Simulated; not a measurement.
# CsSnBr3 (Pm-3m): following an unstable mode, part 2 of 2

Wanted: the energy along a soft mode of CsSnBr3 (Pm-3m) and the structure at the end.

DFT PBEsol, scalar-relativistic, plane waves, PAW; PAW set soft_1.

So far. Step 5 (Energy along the mode, all amplitudes (two of the runs …): The lowest of the steps tried is at 0.45 Å, 3.16 meV/atom below the parent; the bottom of the well need not coincide with a step. Step 7 (The new phase in its own primitive cell): The largest force component left is 0.26 meV/Å and the pressure is 0.002 GPa, within the tolerances set. The cell now holds 37.76 Å³/atom. The relaxed cell has a = 8.053, c = 5.822 Å (conventional setting).

In doubt: the program warns that the response may not be converged on this k-mesh (step 8), which bears on the force constants and all frequencies.

## Step 8: Modes of the new phase, occupations fixed

A relaxed structure may still be a saddle point, so its zone-centre modes are computed. The response to a homogeneous field gives the Born charges and the dielectric tensor.

File input.yaml:

```yaml
crystal:
  lattice:
    - [8.0531109092, 0.0, 0.0]
    - [0.0, 8.0531109092, 0.0]
    - [0.0, 0.0, 5.8221690316]
  atoms:
    - { symbol: Cs, position: [0.0, 0.5, 0.0] }
    - { symbol: Cs, position: [0.5, 0.0, 0.0] }
    - { symbol: Sn, position: [0.0, 0.0, 0.5] }
    - { symbol: Sn, position: [0.5, 0.5, 0.5] }
    - { symbol: Br, position: [0.2014173837, 0.2985826163, 0.5] }
    - { symbol: Br, position: [0.7985826163, 0.7014173837, 0.5] }
    - { symbol: Br, position: [0.2985826163, 0.7985826163, 0.5] }
    - { symbol: Br, position: [0.7014173837, 0.2014173837, 0.5] }
    - { symbol: Br, position: [0.0, 0.0, 0.0] }
    - { symbol: Br, position: [0.5, 0.5, 0.0] }
kpoints:
  mp_grid: { grid: [6, 6, 6] }
hamiltonian:
  xc: pbesol
  pseudopotentials: { kind: paw, paw: { folder: soft_1 }, xc_functional: pbe }
scf:
  occupations: { method: fixed }
output:
  eigenvalues: true
phonons:
  method: dfpt
  dielectric: true
  rigid_motions: translations
```

Started as:

```
$ dft run input.yaml --threads 4 --pin off --max-ram 10240MiB --backend cpu --events-out ev --progress --plain --runs-dir out
```

It took 18 min on 4 threads of Arm Neoverse V1, shared host; peak memory 8.1 GiB; 70 min of CPU time.

This step gave:

| Item | Value |
| --- | --- |
| sum-rule residual before enforcement | 1.00e-4 eV/Å² |
| miss of the charge sum rule | 0.05113 e |
| estimated error of the dielectric tensor | 0.08195 |
| estimated error of the Born charges | 0.06309 e |
| point group | 4/mmm |
| highest optical mode at the zone centre (no LO-TO term) | 148.7 cm⁻¹ |
| lowest optical zone-centre mode | 1.19 cm⁻¹ |
| mean high-frequency dielectric constant | 6.974 |
| largest Born charge (third of the trace) | 4.851 e |
| mean static dielectric constant | 736.7 |
| top of the zone-centre spectrum with the field | 156.1 cm⁻¹ |

Without the LO-TO term. Patterns of degenerate modes are one choice out of their space. The modes at Γ (shares of kinetic energy by element, %):

```
mode  frequency (cm⁻¹)  symmetry  Cs %  Sn %  Br %
   1               0.0  acoustic    27    24    49
   2               0.0  acoustic    27    24    49
   3               0.0  acoustic    27    24    49
   4               1.2        Eu    83     2    14
   5               1.2        Eu    83     2    14
   6              16.1       B1u    56     0    44
   7              27.9        Eu    33     6    62
   8              27.9        Eu    33     6    62
   9              36.2       A1u     0    30    70
  10              36.6        Eu    14     1    85
  11              36.6        Eu    14     1    85
  12              38.4       A1g     0     0   100
  13              42.5       A2u    40    11    49
  14              44.9        Eu    19    16    65
  15              44.9        Eu    19    16    65
  16              50.4       A2u    23    26    51
  17              51.4        Eg     0     0   100
  18              51.4        Eg     0     0   100
  19              54.3        Eu    21     1    78
  20              54.3        Eu    21     1    78
  21              59.1       B1u    44     0    56
  22              59.5       A2u    11    38    51
  23              62.0       A1u     0    70    30
  24              62.2        Eu     1    56    43
  25              62.2        Eu     1    56    43
  26              69.6       B2g     0     0   100
  27             121.0        Eu     2    94     4
  28             121.0        Eu     2    94     4
  29             130.7       B1g     0     0   100
  30             148.7       A2g     0     0   100
```

Displacements in mode 6 (16.1 cm⁻¹), the largest set to 1:
```
Cs1  0.00  0.00  1.00
Cs2  0.00  0.00 -1.00
Sn3  0.00  0.00  0.00
Sn4  0.00  0.00  0.00
Br5  0.00  0.00  0.81
Br6  0.00  0.00  0.81
Br7  0.00  0.00 -0.81
Br8  0.00  0.00 -0.81
Br9  0.00  0.00  0.00
Br10 0.00  0.00  0.00
```

Displacements in mode 20 (54.3 cm⁻¹), the largest set to 1:
```
Cs1 -0.65  0.56  0.00
Cs2  0.36 -0.10  0.00
Sn3 -0.02  0.12  0.00
Sn4 -0.10  0.07  0.00
Br5  1.00 -0.74  0.00
Br6  1.00 -0.74  0.00
Br7 -0.79  0.42  0.00
Br8 -0.79  0.42  0.00
Br9  0.56  0.09  0.00
Br10-0.32 -0.48  0.00
```

Optical modes at the zone centre, without and with the macroscopic field of the longitudinal modes; each column is sorted by frequency, so a row need not hold one and the same mode. Modes with and without the field, by row:

```
rank among optical modes  no field (cm⁻¹)  q along (1, 0, 0) (cm⁻¹)  q along (0, 0, 1) (cm⁻¹)
                       1              1.2                       1.2                       1.2
                       2              1.2                       5.9                       1.2
                       3             16.1                      16.1                      16.1
                       4             27.9                      27.9                      27.9
                       5             27.9                      28.5                      27.9
                       6             36.2                      36.2                      36.2
                       7             36.6                      36.6                      36.6
                       8             36.6                        37                      36.6
                       9             38.4                      38.4                      38.4
                      10             42.5                      42.5                      44.2
                      11             44.9                      44.9                      44.9
                      12             44.9                      45.1                      44.9
                      13             50.4                      50.4                      51.4
                      14             51.4                      51.4                      51.4
                      15             51.4                      51.4                      54.3
                      16             54.3                      54.3                      54.3
                      17             54.3                      54.6                      55.2
                      18             59.1                      59.1                      59.1
                      19             59.5                      59.5                        62
                      20               62                        62                      62.2
                      21             62.2                      62.2                      62.2
                      22             62.2                      69.6                      69.6
                      23             69.6                     119.6                       121
                      24              121                       121                       121
                      25              121                     130.7                     130.7
                      26            130.7                     148.7                     147.3
                      27            148.7                     156.1                     148.7
```

Born charge (rows field, columns displacement) (e), principal values of the symmetric part by kind of site:

```
atom  atoms with these values    low  middle   high   mean
 Cs1                        2   1.16    1.38   1.42   1.32
 Sn3                        2   4.79    4.79   4.97   4.85
 Br5                        4  -4.79   -0.63  -0.57  -2.00
 Br9                        2  -5.21   -0.66  -0.66  -2.17
```

In full for Sn3:

```
 4.79  0.67  0.00
-0.67  4.79  0.00
 0.00  0.00  4.97
```

High-frequency dielectric tensor:

```
6.51 0.00 0.00
0.00 6.51 0.00
0.00 0.00 7.89
```

Static dielectric tensor (ions relaxed, fixed cell):

```
1074    0    0
   0 1074    0
   0    0   63
```

Transverse modes. Infrared lines, with heights relative to the strongest:

```
position (cm⁻¹)  lines merged  relative intensity
              1             1                 1.2
             16             1                 0.0
             28             1                 1.3
             36             1                 0.0
             37             1                 1.1
             38             1                 0.0
             42             1                  10
             45             1                 1.3
             50             1                  25
             51             1                 0.0
             54             1                 4.2
             59             1                 0.0
             60             1                  27
             62             2                 100
             70             1                 0.0
            121             1                 1.6
            131             1                 0.0
            149             1                 0.0
```

Before it was imposed, the acoustic sum rule was missed by 1.0e-4 eV/Å² and the charge sum rule by 0.051 e. The charge miss is large and points to the mesh or the basis. The lowest optical mode is real, 1.2 cm⁻¹.

The log warns of the k mesh: “the force constants stand on the 6×6×6 k-mesh, whose period is 8.06 times the interband length at k = (0.0000, 0.0000, -0.5000), direct gap 0.412 eV, under 14: take them and everything formed from them as unconverged”.

## Step 9: Outcome

```
unstable mode of the parent                                                      : q = (0, -0.5, -0.5), 24i cm⁻¹
depth at the lowest point sampled                                                : 3.16 meV/atom
largest atomic shift at that point                                               : 0.45 Å
space group reached (within 0.01 Å)                                              : P4/mbm
energy gained over the parent (first relaxation, on the mesh of the frozen mode) : 4.65 meV/atom
volume per atom, phase reached                                                   : 37.8 Å³
gap on the k-mesh, phase reached                                                 : 0.412 eV
lowest optical zone-centre mode, phase reached                                   : 1.2 cm⁻¹
highest optical mode at the zone centre (no LO-TO term), phase reached           : 149 cm⁻¹
```

Along this mode the structure falls into P4/mbm, 4.65 meV/atom below the parent. At the parent's cell the well is 3.162 meV/atom deep on the steps tried, with its lowest point at a shift of 0.45 Å. Relaxing atoms and cell changes the gain by +1.48 meV/atom against the lowest step (energies at zero smearing). The new phase has no imaginary mode at the zone centre of its cell; other wavevectors were not checked. Of the 4 patterns followed to their end from this parent, this one reaches the lowest energy. Another end point lies within 1 meV/atom; how such a difference moves with mesh and cutoff was not tested. Each path keeps the symmetry of its pattern, so a lower phase may lie along a pattern not tried. With the field response the log warns that the k mesh is coarse for the force constants too, so the frequencies may not be converged. An optical mode within 15 cm⁻¹ of zero is at the mercy of small errors in the force constants, and even its sign is uncertain. Spin-orbit coupling is left out, which can matter for the heavy elements here. The PAW files were made for PBE and serve the other functionals too. A phonon run warned that its eigensolver left some bands unconverged in a pass.

[Logs are printed without paths, hosts, clocks, repeated set-up lines and the standing remarks that a program may print on its own settings, such as how far it seeks lower states.]

[Hosts, paths, dates, database ids (printed as entryN), source tags and the programs' standing remarks are cut or masked in the printed files.]
